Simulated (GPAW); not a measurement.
# Angle-resolved view of bilayer T-TiS2, part 2 of 4

How far below the vacuum do the levels of bilayer T-TiS2 lie, and where along the normal do they sit?

GPAW 26.7.0; DFT, PBEsol, PAW datasets of GPAW, plane waves, scalar-relativistic.

So far. Step 2 (The crystal that the slab is cut from): The DOS rests on a finite mesh, so a small value at the Fermi level is uncertain.

## Step 3: Relaxation

System of this step: TiS2. The cell holds 6 atoms: 4 S and 2 Ti. Cell: a = 3.412 Å, b = 3.412 Å, c = 23.543 Å, α = 90.0°, β = 90.0°, γ = 120.0°. It derives from TiS2. How the cell was made: sheets cut from a layered crystal; 2 sheets. Regions: L1, 1 atom (1 S); L2, 1 atom (1 Ti); L3, 1 atom (1 S); rest, 3 atoms (2 S and 1 Ti). Vacuum lies along c.

The cut or typed positions aren't at rest, and spectra shift with geometry, so the relaxation comes first.

run.py

```python
import json
import numpy as np
from ase import Atoms
from ase.parallel import paropen
from gpaw import GPAW, PW, FermiDirac, Mixer, MixerDif, setup_paths
from ase.constraints import FixAtoms
from ase.optimize import BFGS

setup_paths.insert(0, '.')
atoms = Atoms(['S', 'Ti', 'S', 'S', 'Ti', 'S'],
              cell=[[3.412, 0.0, 0.0], [-1.706, 2.954879, 0.0], [0.0, 0.0, 23.5425]],
              scaled_positions=[[0.333333, 0.666667, 0.681427], [0.0, 0.0, 0.620951], [0.666667, 0.333333, 0.560476], [0.333333, 0.666667, 0.439524], [0.0, 0.0, 0.379049], [0.666667, 0.333333, 0.318573]],
              pbc=(True, True, True))
params = dict(mode=PW(420),
              xc='PBEsol',
              kpts={'size': (6, 6, 1), 'gamma': True},
              occupations=FermiDirac(0.02),
              nbands=-8,
              maxiter=200,
              txt='gs.txt',
              mixer=Mixer(0.05, 8, 80))
atoms.calc = calc = GPAW(**params)
opt = BFGS(atoms, trajectory='relax.traj', logfile='relax.log')
done = opt.run(fmax=0.03, steps=45)
atoms.get_potential_energy()
ef = calc.get_fermi_level()
nk, ns = len(calc.get_ibz_k_points()), calc.get_number_of_spins()
out = dict(free=atoms.get_potential_energy(force_consistent=True), ef=ef, nel=calc.get_number_of_electrons(), cell=atoms.cell[:], frac=atoms.get_scaled_positions(wrap=False),
           eig=[[calc.get_eigenvalues(k, s) for k in range(nk)] for s in range(ns)], forces=atoms.get_forces(apply_constraint=False), done=bool(done))
out['v'] = calc.get_electrostatic_potential().mean(axis=(0, 1))
with paropen('out.json', 'w') as f:
    json.dump(out, f, default=lambda a: a.tolist())
```

Run with:

```console
$ gpaw-setup -f PBEsol S > setup.log
$ gpaw-setup -f PBEsol Ti > setup.log
$ OMP_NUM_THREADS=1 mpirun -n 4 gpaw python run.py > run.log
```

Numbers of over 12 decimals in the logs are rounded to 6 here.

The log of the run:

```text
__  _  _
 | _ |_)|_||  |
 |__||  | ||/\| - 26.7.0

units:  Angstrom and eV
cores:  4
OpenMP: True

Versions:

Paths:

Git-hashes:

OMP_NUM_THREADS: 1

Environment variables:
  GPAW_CPUPY:          False
  GPAW_DEBUG:          False
  GPAW_MPI_BACKEND:    cgpaw
  GPAW_MPI_OPTIONS:    None
  GPAW_NO_C_EXTENSION: False
  GPAW_NO_GPU_MPI:     False
  GPAW_TRACE:          False
  GPAW_USE_GPUS:       False

Input parameters:
  mode=PW(ecut=420.0),
  kpts=MonkhorstPack(size=(6, 6, 1), gamma=True),
  maxiter=200,
  mixer=Pulay(name='pulay', nmaxold=8, beta=0.05, weight=80, sigma=0.015, g_ss=None),
  nbands=-8,
  occupations=Occupations(name='fermi-dirac', width=0.02, fixmagmom=False),
  xc=XC(name='PBEsol')

Diagonalizing LCAO Hamiltonian
Converting LCAO to pw mode

         S

       Ti
            S

         S

       Ti
            S

Atoms  # Å, Bohr magnetons
|   | symbol |         x |        y |         z |    initial magnetic moments |
|---|--------|-----------|----------|-----------|-----------------------------|
| 0 |      S | -0.000002 | 1.969920 | 16.042495 | ( 0.0000,  0.0000,  0.0000) |
| 1 |     Ti |  0.000000 | 0.000000 | 14.618739 | ( 0.0000,  0.0000,  0.0000) |
| 2 |      S |  1.706002 | 0.984959 | 13.195006 | ( 0.0000,  0.0000,  0.0000) |
| 3 |      S | -0.000002 | 1.969920 | 10.347494 | ( 0.0000,  0.0000,  0.0000) |
| 4 |     Ti |  0.000000 | 0.000000 |  8.923761 | ( 0.0000,  0.0000,  0.0000) |
| 5 |      S |  1.706002 | 0.984959 |  7.500005 | ( 0.0000,  0.0000,  0.0000) |

Unit cell  # Å
| periodic |         x |        y |         z |   lengths |     angles |
|----------|-----------|----------|-----------|-----------|------------|
|      yes |  3.412000 | 0.000000 |  0.000000 |  3.412000 |  90.000000 |
|      yes | -1.706000 | 2.954879 |  0.000000 |  3.412000 |  90.000000 |
|      yes |  0.000000 | 0.000000 | 23.542500 | 23.542500 | 119.999997 |

Number of symmetries: 2
Symmetry operations  # r_c * U_cc + t_c -> r_c
|   | kind |            matrix            |
|---|------|------------------------------|
| 0 |  E   |  1, 0, 0,  0, 1, 0,  0, 0, 1 |
| 1 |  i   | -1, 0, 0,  0,-1, 0,  0, 0,-1 |

BZ-sampling:
  Number of BZ points: 36
  Number of IBZ points: 20

  Monkhorst-Pack size: [6, 6, 1]
  Monkhorst-Pack shift: [0.083333, 0.083333, 0.0]

K-points  # in reciprocal-cell coordinates
|     |                                coordinates |     weight |
|-----|--------------------------------------------|------------|
|   0 | (  0.00000000,   0.00000000,   0.00000000) | 0.02777778 |
|   1 | (  0.00000000,   0.16666667,   0.00000000) | 0.05555556 |
|   2 | (  0.00000000,   0.33333333,   0.00000000) | 0.05555556 |
|   3 | (  0.00000000,   0.50000000,   0.00000000) | 0.02777778 |
|   4 | (  0.16666667,  -0.33333333,   0.00000000) | 0.05555556 |
|   5 | (  0.16666667,  -0.16666667,   0.00000000) | 0.05555556 |
|   6 | (  0.16666667,   0.00000000,   0.00000000) | 0.05555556 |
|   7 | (  0.16666667,   0.16666667,   0.00000000) | 0.05555556 |
|   8 | (  0.16666667,   0.33333333,   0.00000000) | 0.05555556 |
|   9 | (  0.16666667,   0.50000000,   0.00000000) | 0.05555556 |
| ... |                                            |            |
|  19 | (  0.50000000,   0.50000000,   0.00000000) | 0.02777778 |

Plane wave coefficients: 4658
Cutoff: 420.0 eV

Spin-components: 1 (collinear spins)
Bands:           32
Projectors:      32
Spin-degeneracy: 2
Datatype:        complex128

  Storage: CPU
  Wave functions: 47_503_360 bytes (11_875_840 per core)
  Projectors: 38_596_480 bytes (9_649_120 per core)

Parallelization:
  kpt:    4
  domain: 1
  band:   1

Density:
  Valence electrons: 48.0
  Components: 1
  Grid points: [ 18  18 112]
  Charge: 0.0  # |e|

Potential:
  Grid points: [ 18  18 112]

species:
  S:
    name:    Sulfur
    Z:       16.0
    valence: 6
    core:    10
    charge:  0.0  # [|e|]
    compensation charges:
      type: gauss
      rc: 0.24  # [Å]
      lmax: 2
    cutoffs:
      filter: 1.77  # [Å]
      core: 1.66  # [Å]
    projectors
    | kind |    occ | energy [eV] | rcut [Å] |
    |------|--------|-------------|----------|
    |   3s |  2.000 |     -17.192 |    0.974 |
    |   3p |  4.000 |      -6.978 |    0.979 |
    |    s |        |      10.020 |    0.974 |
    |    p |        |      20.234 |    0.979 |
    |    d |        |       0.000 |    0.900 |

    Using partial waves for S as LCAO basis

  Ti:
    name:    Titanium
    Z:       22.0
    valence: 12
    core:    10
    charge:  0.0  # [|e|]
    compensation charges:
      type: gauss
      rc: 0.38  # [Å]
      lmax: 2
    cutoffs:
      filter: 2.23  # [Å]
      core: 1.02  # [Å]
    projectors
    | kind |    occ | energy [eV] | rcut [Å] |
    |------|--------|-------------|----------|
    |   3s |  2.000 |     -62.441 |    1.270 |
    |   4s |  2.000 |      -4.477 |    1.270 |
    |   3p |  6.000 |     -38.776 |    1.058 |
    |   4p |  0.000 |      -1.449 |    1.058 |
    |   3d |  2.000 |      -4.275 |    1.058 |
    |    d |        |      22.937 |    1.058 |

    Using partial waves for Ti as LCAO basis

Reference energy: -89756.292615  # eV

eigensolver:
  PPCG
  Converge bands: occupied
  niter=2

density mixing:
  Pulay-Mixer
  Linear mixing parameters: 0.05
  Old densities: 8
  Fourier metric: weight=80, sigma=0.015

occupation numbers:
  Fermi-Dirac:
    width: 0.0200  # eV

poisson solver:
  ecut: 3360.0  # eV

xc functional:
  name: PBEsol with 2 nearest neighbor stencil

Initialization done in: 2.860 s

convergence criteria:
- Maximum [total energy] change in last 3 cyles: 0.0005 eV / valence electron
- Maximum integral of absolute [dens]ity change: 0.0001 electrons / valence electron
- Maximum integral of absolute [eigenst]ate change: 4e-08 eV^2 / valence electron
maximum number of iterations: 200

SCF iterations
|iter     |     time |      energy | eigst |  dens |
|---------|----------|-------------|-------|-------|
|iter:   1|       0s |  -41.209459 | +0.12 |       |
|iter:   2|       1s |  -40.724634 | -1.48 | -1.05 |
|iter:   3|       2s |  -39.815597 | -0.79 | -1.12 |
|iter:   4|       4s |  -39.865618 | -1.50 | -1.36 |
|iter:   5|       5s |  -39.620138 | -1.15 | -1.33 |
|iter:   6|       6s |  -39.587809 | -1.96 | -1.63 |
|iter:   7|       7s |  -39.578915 | -2.77 | -1.67 |
|iter:   8|       8s |  -39.579365c| -3.07 | -2.36 |
|iter:   9|       9s |  -39.578790c| -4.05 | -2.54 |
|iter:  10|      10s |  -39.577864c| -4.20 | -2.57 |
|iter:  11|      11s |  -39.577775c| -4.80 | -2.88 |
|iter:  12|      13s |  -39.577783c| -4.77 | -3.26 |
[...]
|         25 |         0.226 |     0.000 |
|         26 |         0.235 |     0.000 |
|         27 |         0.235 |     0.000 |
|         28 |         0.766 |     0.000 |
[...]
|        ... |               |           |
[...]
No gap
No difference between direct/indirect transitions

Forces  # eV/Ang
|        x |        y |        z |
|----------|----------|----------|
|  0.00001 |  0.00002 | -0.21533 |  # S    0
|  0.00000 | -0.00000 | -0.02181 |  # Ti   1
| -0.00001 | -0.00002 |  0.22214 |  # S    2
|  0.00001 |  0.00002 | -0.22214 |  # S    3
| -0.00000 |  0.00000 |  0.02181 |  # Ti   4
| -0.00001 | -0.00002 |  0.21533 |  # S    5

Force computation time: 0.169  # s

         S

       Ti
            S

         S

       Ti
            S

Atoms  # Å, Bohr magnetons
|   | symbol |         x |         y |         z |    initial magnetic moments |
|---|--------|-----------|-----------|-----------|-----------------------------|
| 0 |      S | -0.000002 |  1.969921 | 16.039419 | ( 0.0000,  0.0000,  0.0000) |
| 1 |     Ti |  0.000000 | -0.000000 | 14.618427 | ( 0.0000,  0.0000,  0.0000) |
| 2 |      S |  1.706002 |  0.984958 | 13.198180 | ( 0.0000,  0.0000,  0.0000) |
| 3 |      S | -0.000002 |  1.969921 | 10.344320 | ( 0.0000,  0.0000,  0.0000) |
| 4 |     Ti | -0.000000 |  0.000000 |  8.924073 | ( 0.0000,  0.0000,  0.0000) |
| 5 |      S |  1.706002 |  0.984958 |  7.503081 | ( 0.0000,  0.0000,  0.0000) |

Unit cell  # Å
| periodic |         x |        y |         z |   lengths |     angles |
|----------|-----------|----------|-----------|-----------|------------|
|      yes |  3.412000 | 0.000000 |  0.000000 |  3.412000 |  90.000000 |
|      yes | -1.706000 | 2.954879 |  0.000000 |  3.412000 |  90.000000 |
|      yes |  0.000000 | 0.000000 | 23.542500 | 23.542500 | 119.999997 |

Initialization done in: 0.296 s

convergence criteria:
- Maximum [total energy] change in last 3 cyles: 0.0005 eV / valence electron
- Maximum integral of absolute [dens]ity change: 0.0001 electrons / valence electron
- Maximum integral of absolute [eigenst]ate change: 4e-08 eV^2 / valence electron
maximum number of iterations: 200

SCF iterations
|iter     |     time |      energy | eigst |  dens |
|---------|----------|-------------|-------|-------|
|iter:   1|      19s |  -39.583453c| -3.24 |       |
|iter:   2|      20s |  -39.581537c| -4.10 | -2.72 |
|iter:   3|      21s |  -39.580804c| -3.89 | -3.00 |
|iter:   4|      23s |  -39.580529c| -4.92 | -3.22 |
|iter:   5|      24s |  -39.580353c| -4.66 | -3.48 |
|iter:   6|      25s |  -39.580307c| -5.77 | -3.45 |
|iter:   7|      26s |  -39.580270c| -5.17 | -3.59 |
|iter:   8|      27s |  -39.580259c| -5.72 | -3.69 |
|iter:   9|      28s |  -39.580254c| -6.23 | -3.95 |
|iter:  10|      29s |  -39.580254c| -7.61c| -4.40c|

Converged in 10 steps
SCF loop duration: 10.875 s (1.087 s/step)
Energy contributions relative to reference atoms: (reference = -89756.292615)

Energy contributions:
  Kinetic:          32.465081
  Coulomb:         -38.577527
  Zero:              0.343355
  External:          0.000000
  Xc:              -33.809363
  Entropy:          -0.003601
  Spinorbit:         0.000000
  ----------------------------
  Free energy:     -39.582054
  Extrapolated:    -39.580254

dipole moment: (-0.000057, -0.000098, -0.000784)  # |e|*Ang

Fermi level: -0.213
Eigenvalues  # (at kpt = [0.000, 0.000, 0.000])
| band index |      eig [eV] | occ [0-2] |
|------------|---------------|-----------|
[...]
|        ... |               |           |
[...]
|        ... |               |           |
[...]
No gap
No difference between direct/indirect transitions

Forces  # eV/Ang
|        x |        y |        z |
|----------|----------|----------|
|  0.00001 |  0.00002 | -0.18982 |  # S    0
|  0.00000 | -0.00000 | -0.01690 |  # Ti   1
| -0.00001 | -0.00002 |  0.17846 |  # S    2
|  0.00001 |  0.00002 | -0.17846 |  # S    3
| -0.00000 |  0.00000 |  0.01690 |  # Ti   4
| -0.00001 | -0.00002 |  0.18982 |  # S    5

Force computation time: 0.142  # s

         S

       Ti
            S

         S

       Ti
            S

Atoms  # Å, Bohr magnetons
|   | symbol |         x |         y |         z |    initial magnetic moments |
|---|--------|-----------|-----------|-----------|-----------------------------|
| 0 |      S | -0.000001 |  1.969922 | 16.022184 | ( 0.0000,  0.0000,  0.0000) |
| 1 |     Ti |  0.000000 | -0.000000 | 14.616891 | ( 0.0000,  0.0000,  0.0000) |
| 2 |      S |  1.706001 |  0.984957 | 13.214401 | ( 0.0000,  0.0000,  0.0000) |
| 3 |      S | -0.000001 |  1.969922 | 10.328099 | ( 0.0000,  0.0000,  0.0000) |
| 4 |     Ti | -0.000000 |  0.000000 |  8.925609 | ( 0.0000,  0.0000,  0.0000) |
| 5 |      S |  1.706001 |  0.984957 |  7.520316 | ( 0.0000,  0.0000,  0.0000) |

Unit cell  # Å
| periodic |         x |        y |         z |   lengths |     angles |
|----------|-----------|----------|-----------|-----------|------------|
|      yes |  3.412000 | 0.000000 |  0.000000 |  3.412000 |  90.000000 |
|      yes | -1.706000 | 2.954879 |  0.000000 |  3.412000 |  90.000000 |
|      yes |  0.000000 | 0.000000 | 23.542500 | 23.542500 | 119.999997 |

Initialization done in: 0.294 s

convergence criteria:
- Maximum [total energy] change in last 3 cyles: 0.0005 eV / valence electron
- Maximum integral of absolute [dens]ity change: 0.0001 electrons / valence electron
- Maximum integral of absolute [eigenst]ate change: 4e-08 eV^2 / valence electron
maximum number of iterations: 200

SCF iterations
|iter     |     time |      energy | eigst |  dens |
|---------|----------|-------------|-------|-------|
|iter:   1|      31s |  -39.668555 | -1.81 |       |
|iter:   2|      32s |  -39.621150 | -2.74 | -2.02 |
|iter:   3|      33s |  -39.601195 | -2.48 | -2.29 |
|iter:   4|      34s |  -39.595260 | -3.72 | -2.49 |
|iter:   5|      35s |  -39.588325c| -3.21 | -2.68 |
|iter:   6|      36s |  -39.587274c| -4.17 | -2.75 |
|iter:   7|      37s |  -39.586646c| -3.89 | -2.91 |
|iter:   8|      38s |  -39.586067c| -3.94 | -2.88 |
|iter:   9|      40s |  -39.585997c| -5.41 | -3.14 |
|iter:  10|      41s |  -39.585915c| -4.83 | -3.24 |
|iter:  11|      42s |  -39.585911c| -6.11 | -3.89 |
|iter:  12|      43s |  -39.585911c| -6.64 | -3.97 |
|iter:  13|      44s |  -39.585911c| -7.56c| -4.40c|

Converged in 13 steps
SCF loop duration: 14.469 s (1.113 s/step)
Energy contributions relative to reference atoms: (reference = -89756.292615)

Energy contributions:
  Kinetic:          35.363491
  Coulomb:         -40.907954
  Zero:              0.339315
  External:          0.000000
  Xc:              -34.378764
  Entropy:          -0.003998
  Spinorbit:         0.000000
  ----------------------------
  Free energy:     -39.587910
  Extrapolated:    -39.585911

dipole moment: (-0.000031, -0.000054, -0.000430)  # |e|*Ang

Fermi level: -0.205
Eigenvalues  # (at kpt = [0.000, 0.000, 0.000])
| band index |      eig [eV] | occ [0-2] |
|------------|---------------|-----------|
[...]
|        ... |               |           |
[...]
|         23 |        -0.180 |     0.445 |
|         24 |         0.202 |     0.000 |
|         25 |         0.203 |     0.000 |
|         26 |         0.211 |     0.000 |
|         27 |         0.211 |     0.000 |
|         28 |         0.810 |     0.000 |
|         29 |         1.157 |     0.000 |
|        ... |               |           |
|         31 |         3.411 |     0.000 |

No gap
No difference between direct/indirect transitions

Forces  # eV/Ang
|        x |        y |        z |
|----------|----------|----------|
|  0.00000 |  0.00001 | -0.00053 |  # S    0
|  0.00000 | -0.00000 | -0.00173 |  # Ti   1
| -0.00000 | -0.00001 | -0.01717 |  # S    2
|  0.00000 |  0.00001 |  0.01717 |  # S    3
| -0.00000 |  0.00000 |  0.00173 |  # Ti   4
| -0.00000 | -0.00001 |  0.00053 |  # S    5

Force computation time: 0.137  # s
```

Wall time 50 s (4 MPI ranks of Intel Xeon Platinum 8488C (Sapphire Rapids), shared host); 3.3 min of CPU time.

The steps of the relaxation:

| step | energy less that of the first step (eV) | largest force (eV/Å) |
| --- | --- | --- |
| 1 | 0.0000 | 0.2221 |
| 2 | -0.0025 | 0.1898 |
| 3 | -0.0081 | 0.0172 |

The atoms that moved most (Å):

| atom | dx | dy | dz | length |
| --- | --- | --- | --- | --- |
| S6 | 0.000 | 0.000 | 0.020 | 0.020 |
| S1 | 0.000 | 0.000 | -0.020 | 0.020 |
| S4 | 0.000 | 0.000 | -0.019 | 0.019 |
| S3 | 0.000 | 0.000 | 0.019 | 0.019 |

Final coordinates:

```xyz
6
Lattice="3.4120 0.0000 0.0000 -1.7060 2.9549 0.0000 0.0000 0.0000 23.5425" Properties=species:S:1:pos:R:3
S     0.0000    1.9699   16.0222
Ti    0.0000    0.0000   14.6169
S     1.7060    0.9850   13.2144
S     0.0000    1.9699   10.3281
Ti    0.0000    0.0000    8.9256
S     1.7060    0.9850    7.5203
```

Numbers from this step:

| Quantity | Value |
| --- | --- |
| free energy | -39.59 eV |
| Fermi energy | -0.2054 eV |
| work function, upper face | 5.828 eV |
| work function, lower face | 5.828 eV |

The relaxation ends 1.4 meV an atom lower, with a reported largest force of 0.017 eV/Å.

(Continued in part 3 of 4.)

[Logs are printed without paths, hosts, clocks, repeated set-up lines and the standing remarks that a program may print on its own settings, such as how far it seeks lower states.]

[Hosts, paths, dates, database ids (printed as entryN), source tags and the programs' standing remarks are cut or masked in the printed files.]

[Maps of the electrostatic potential energy from the unnamed code leave out the sawtooth potential of an applied field or a dipole correction, so their vacuum need not be flat; work functions include it.]
